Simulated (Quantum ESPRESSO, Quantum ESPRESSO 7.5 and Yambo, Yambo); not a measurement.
# AlP (F-43m): G0W0 with Yambo, start to end

Aim: the G0W0 gap of AlP (F-43m) on PBE, step by step.

Calculated with Quantum ESPRESSO 7.5 and Yambo 5.3.0; PBE and many-body steps on it, plane waves.

Most raw output is cut from this account.

## Step 1: The structure

Symmetry: F-43m, No. 216, cubic system. The conventional cell has a = 5.473 Å, b = 5.473 Å, c = 5.473 Å, α = 90.00°, β = 90.00°, γ = 90.00°. Nearest to Al lie 4 P at 2.37 Å. Nearest to P lie 4 Al at 2.37 Å. Farther neighbours are not listed.

The cell and positions are those that the Materials Project relaxed with its own functionals (PBE, PBE+U or r2SCAN), kept fixed.

## Step 2: Ground state

This step: Quantum ESPRESSO 7.5; DFT, PBE, plane waves, norm-conserving pseudopotentials.

The ground-state density comes first.

File pw.in:

```
&control
  calculation = 'scf'
  prefix = 'x'
  outdir = 'o'
  pseudo_dir = 'pseudo'
/
&system
  ibrav = 0
  nat = 2
  ntyp = 2
  ecutwfc = 36.0
  nbnd = 9
  force_symmorphic = .true.
/
&electrons
  conv_thr = 1e-10
  electron_maxstep = 80
  mixing_beta = 0.5
/
ATOMIC_SPECIES
  Al 26.982 Al.upf
  P 30.974 P.upf
CELL_PARAMETERS angstrom
  -0.0000000000 2.7364837130 2.7364837130
  2.7364837130 -0.0000000000 2.7364837130
  2.7364837130 2.7364837130 -0.0000000000
ATOMIC_POSITIONS crystal
  Al 0.0000000000 0.0000000000 0.0000000000
  P 0.7500000000 0.7500000000 0.7500000000
K_POINTS automatic
  6 6 6 0 0 0
```

Run with:

```bash
$ OMP_NUM_THREADS=1 mpirun -n 8 pw.x -nk 8 -in pw.in > pw.out
```

Elapsed: 1.3 s, on 8 MPI ranks of AMD EPYC 7B13 (Zen 3), shared host; peak memory 0.05 GiB.

Numbers from this step:

* total energy: -252.7483 eV
* gap: 1.588 eV
* k of the valence top: 0, 0, 0
* k of the conduction bottom: 0, -0.5, -0.5
* least direct gap: 3.223 eV

The gap is indirect, with the least direct gap 1.64 eV higher.

## Step 3: Bands along the symmetry lines

The cheap functional maps the bands first; the places of the edges decide which points the dearer methods must see.

File pw.in:

```
&control
  calculation = 'bands'
  prefix = 'x'
  outdir = 'o'
  pseudo_dir = 'pseudo'
/
&system
  ibrav = 0
  nat = 2
  ntyp = 2
  ecutwfc = 36.0
  nbnd = 10
  force_symmorphic = .true.
/
&electrons
  conv_thr = 1e-9
  electron_maxstep = 80
  diago_full_acc = .true.
  diago_thr_init = 5e-6
/
ATOMIC_SPECIES
  Al 26.982 Al.upf
  P 30.974 P.upf
CELL_PARAMETERS angstrom
  -0.0000000000 2.7364837130 2.7364837130
  2.7364837130 -0.0000000000 2.7364837130
  2.7364837130 2.7364837130 -0.0000000000
ATOMIC_POSITIONS crystal
  Al 0.0000000000 0.0000000000 0.0000000000
  P 0.7500000000 0.7500000000 0.7500000000
K_POINTS crystal
  50
  0.00000000 0.00000000 0.00000000 1
  -0.06250000 -0.06250000 0.00000000 1
  -0.12500000 -0.12500000 0.00000000 1
  -0.18750000 -0.18750000 0.00000000 1
  -0.25000000 -0.25000000 0.00000000 1
  -0.31250000 -0.31250000 0.00000000 1
  -0.37500000 -0.37500000 0.00000000 1
  -0.43750000 -0.43750000 0.00000000 1
  -0.50000000 -0.50000000 0.00000000 1
  -0.48437500 -0.48437500 0.03125000 1
  -0.46875000 -0.46875000 0.06250000 1
  -0.45312500 -0.45312500 0.09375000 1
  -0.43750000 -0.43750000 0.12500000 1
  -0.42187500 -0.42187500 0.15625000 1
  -0.40625000 -0.40625000 0.18750000 1
  -0.39062500 -0.39062500 0.21875000 1
  -0.37500000 -0.37500000 0.25000000 1
  -0.37500000 0.00000000 0.37500000 1
  -0.32812500 0.00000000 0.32812500 1
  -0.28125000 0.00000000 0.28125000 1
  -0.23437500 0.00000000 0.23437500 1
  -0.18750000 0.00000000 0.18750000 1
  -0.14062500 0.00000000 0.14062500 1
  -0.09375000 0.00000000 0.09375000 1
  -0.04687500 0.00000000 0.04687500 1
  0.00000000 0.00000000 0.00000000 1
  0.00000000 0.00000000 0.06250000 1
  0.00000000 0.00000000 0.12500000 1
  0.00000000 0.00000000 0.18750000 1
  0.00000000 0.00000000 0.25000000 1
  0.00000000 0.00000000 0.31250000 1
  0.00000000 0.00000000 0.37500000 1
  0.00000000 0.00000000 0.43750000 1
  0.00000000 0.00000000 0.50000000 1
  -0.06250000 -0.03125000 0.46875000 1
  -0.12500000 -0.06250000 0.43750000 1
  -0.18750000 -0.09375000 0.40625000 1
  -0.25000000 -0.12500000 0.37500000 1
  -0.31250000 -0.15625000 0.34375000 1
  -0.37500000 -0.18750000 0.31250000 1
  -0.43750000 -0.21875000 0.28125000 1
  -0.50000000 -0.25000000 0.25000000 1
  -0.50000000 -0.28125000 0.21875000 1
  -0.50000000 -0.31250000 0.18750000 1
  -0.50000000 -0.34375000 0.15625000 1
  -0.50000000 -0.37500000 0.12500000 1
  -0.50000000 -0.40625000 0.09375000 1
  -0.50000000 -0.43750000 0.06250000 1
  -0.50000000 -0.46875000 0.03125000 1
  -0.50000000 -0.50000000 0.00000000 1
```

The job ended after 1.5 s (8 MPI ranks; peak memory 0.05 GiB).

Numbers from this step:

```
gap                        : 1.587 eV
k of the valence top       : 0, 0, 0
k of the conduction bottom : -0.5, -0.5, 0
least direct gap           : 3.223 eV
```

The gap is 1.587 eV, as in the run before at this level.

The electronic bands at the labelled points (eV, zero at the top of the highest filled band; v1 is the highest filled band, c1 the lowest empty one):

| point | v4 | v3 | v2 | v1 | c1 | c2 | c3 | c4 |
| --- | --- | --- | --- | --- | --- | --- | --- | --- |
| Γ | -11.47 | 0.00 | 0.00 | 0.00 | 3.22 | 4.55 | 4.55 | 4.55 |
| halfway | -10.59 | -2.89 | -1.28 | -1.28 | 2.86 | 4.07 | 7.05 | 7.05 |
| X | -9.15 | -5.28 | -2.09 | -2.09 | 1.59 | 2.47 | 10.99 | 10.99 |
| halfway | -9.14 | -5.20 | -2.66 | -2.00 | 1.96 | 3.20 | 9.91 | 10.24 |
| U | -9.18 | -5.00 | -3.39 | -1.72 | 2.44 | 5.10 | 8.42 | 8.69 |
| jump to K | -9.18 | -5.00 | -3.39 | -1.72 | 2.44 | 5.10 | 8.42 | 8.69 |
| halfway | -10.51 | -3.42 | -1.93 | -0.42 | 4.26 | 5.24 | 5.48 | 6.16 |
| Γ | -11.47 | 0.00 | 0.00 | 0.00 | 3.22 | 4.55 | 4.55 | 4.55 |
| halfway | -10.82 | -3.16 | -0.44 | -0.44 | 3.29 | 5.13 | 5.13 | 6.88 |
| L | -9.81 | -5.50 | -0.76 | -0.76 | 2.78 | 4.81 | 4.81 | 8.25 |
| halfway | -9.50 | -5.14 | -2.58 | -1.47 | 3.94 | 4.52 | 6.86 | 7.67 |
| W | -9.10 | -4.90 | -3.15 | -2.79 | 4.32 | 5.90 | 6.14 | 6.35 |
| halfway | -9.13 | -5.12 | -2.63 | -2.49 | 2.66 | 3.58 | 8.61 | 8.98 |
| X | -9.15 | -5.28 | -2.09 | -2.09 | 1.59 | 2.47 | 10.99 | 10.99 |

## Step 4: Empty states on the mesh, 4×4×4 mesh, 97 bands

The sums over transitions need many empty states on a uniform mesh; this step solves for them.

File pw.in:

```
&control
  calculation = 'nscf'
  prefix = 'x'
  outdir = 'o'
  pseudo_dir = 'pseudo'
/
&system
  ibrav = 0
  nat = 2
  ntyp = 2
  ecutwfc = 36.0
  nbnd = 97
  force_symmorphic = .true.
/
&electrons
  conv_thr = 1e-9
  electron_maxstep = 80
  diago_full_acc = .true.
  diago_thr_init = 5e-6
/
ATOMIC_SPECIES
  Al 26.982 Al.upf
  P 30.974 P.upf
CELL_PARAMETERS angstrom
  -0.0000000000 2.7364837130 2.7364837130
  2.7364837130 -0.0000000000 2.7364837130
  2.7364837130 2.7364837130 -0.0000000000
ATOMIC_POSITIONS crystal
  Al 0.0000000000 0.0000000000 0.0000000000
  P 0.7500000000 0.7500000000 0.7500000000
K_POINTS automatic
  4 4 4 0 0 0
```

Run with:

```bash
$ OMP_NUM_THREADS=1 mpirun -n 8 pw.x -nk 4 -in pw.in > pw.out
```

It took 1.7 s on 8 MPI ranks; peak memory 0.05 GiB.

This step gave:

```
gap                                                           : 1.587 eV
k of the valence top                                          : 0, 0, 0
k of the conduction bottom                                    : 0, -0.5, -0.5
least direct gap                                              : 3.223 eV
k points computed                                             : 8
lowest point of the top converged band, above the valence top : 88.9181 eV
```

On this mesh the gap is 1.587 eV.

## Step 5: Conversion and set-up

This step: Yambo 5.3.0; conversion and set-up on PBE, plane waves, norm-conserving pseudopotentials.

The states are converted to the many-body program's format and the q mesh is built.

Run with:

```bash
$ (cd o/x.save; p2y > p2y.log; mv SAVE ../..); yambo > setup.log
```

## Step 6: Screening and self-energy, 4×4×4 mesh, 97 bands, screening to 163.3 eV

G0W0 replaces the xc potential by the self-energy, built once from these orbitals. Only a window of levels is corrected, while the sums run over the empty bands that the input names.

This step: G0W0 on PBE, plane waves, norm-conserving pseudopotentials.

File gw1.in:

```
HF_and_locXC
gw0
dyson
ppa
em1d
rim_cut
RandQpts= 1000000
RandGvec= 1 RL
EXXRLvcs= 36 Ry
VXCRLvcs= 144 Ry
Chimod= "HARTREE"
% BndsRnXp
 1 | 97 |
%
NGsBlkXp= 12 Ry
% LongDrXp
 1 | 1 | 1 |
%
% GbndRnge
 1 | 97 |
%
DysSolver= "n"
ExtendOut
PPAPntXp= 27.21138 eV
% QPkrange
 1 | 1 | 3 | 6 |
 7 | 7 | 3 | 6 |
%
```

Run with:

```bash
$ OMP_NUM_THREADS=1 mpirun -n 8 yambo -F gw1.in -J gw1 -C gw1 > gw1.log
```

This step gave:

```
G0W0 gap on the points computed              : 2.373 eV
starting gap on the mesh                     : 1.587 eV
k of the valence top                         : 0, 0, 0
k of the conduction bottom                   : 0, -0.5, -0.5
least direct G0W0 gap on the computed points : 4.135 eV
Z at the valence top                         : 0.7740
Z at the conduction bottom                   : 0.8015
```

The gap on the mesh goes from 1.59 eV to 2.37 eV, a correction of +0.79 eV.

Limits: finite bands, cutoff and mesh; coarse k mesh. v1 is the top filled band, c1 the lowest empty one. Levels before and after the correction, in eV, zero at the valence-band top of each column:

```csv
,conduction bottom,valence top
Kohn-Sham,1.59,0.00
G0W0,2.37,0.00
```

```
                         level  energy (eV)
Kohn-Sham              Γ v2-v1        0.000
Kohn-Sham                 Γ c1        3.223
Kohn-Sham                 Γ c2        4.548
Kohn-Sham  (0 -0.5 -0.5) v2-v1       -2.091
Kohn-Sham     (0 -0.5 -0.5) c1        1.587
Kohn-Sham     (0 -0.5 -0.5) c2        2.472
     G0W0              Γ v2-v1        0.000
     G0W0                 Γ c1        4.135
     G0W0                 Γ c2        5.529
     G0W0  (0 -0.5 -0.5) v2-v1       -2.210
     G0W0     (0 -0.5 -0.5) c1        2.373
     G0W0     (0 -0.5 -0.5) c2        3.392
```

## Step 7: Where the time went

Times are wall times on the hardware named with each run, good to a factor of about two.

```
                          step   time  memory (GiB)
                  ground state  1.3 s          0.05
bands along the symmetry lines  1.5 s          0.05
      empty states on the mesh  1.7 s          0.05
```

## Step 8: Summary of results

```
PBE gap              : 1.59 eV, indirect
G0W0 gap on the mesh : 2.37 eV
GW settings          : 4×4×4 mesh, 97 bands, screening to 163.3 eV, Godby-Needs plasmon pole
known limits         : not at the basis limit; coarse k mesh
```

In words: G0W0 moves the gap on the mesh from 1.59 eV to 2.37 eV (+0.79 eV), with Z of 0.77 and 0.80 at the edges. Only 2 of the mesh's irreducible points were corrected, so a valley elsewhere could overtake. The dearest step here is «screening and self-energy». Bands and cutoff are finite, so the gap is not at the basis limit. The miss can reach some tenths of an eV and take either sign; the mesh is an error of its own. In the G0W0 run levels were corrected at 2 k points alone, so a gap called «on the mesh» is the least over those, and an edge elsewhere would be missed. The 4×4×4 mesh is coarse for this cell, which bears on the long-range parts of exchange and screening.

[Paths, hosts, dates, memory and timing lines, banners, echoed tables and standing remarks are left out of the program output.]

[Logs are printed without paths, hosts, clocks, repeated set-up lines and the standing remarks that a program may print on its own settings, such as how far it seeks lower states.]

[Runs of the session that timed out or met a known fault of the program may be left out.]

[Hosts, paths, dates, database ids (printed as entryN), source tags and the programs' standing remarks are cut or masked in the printed files.]
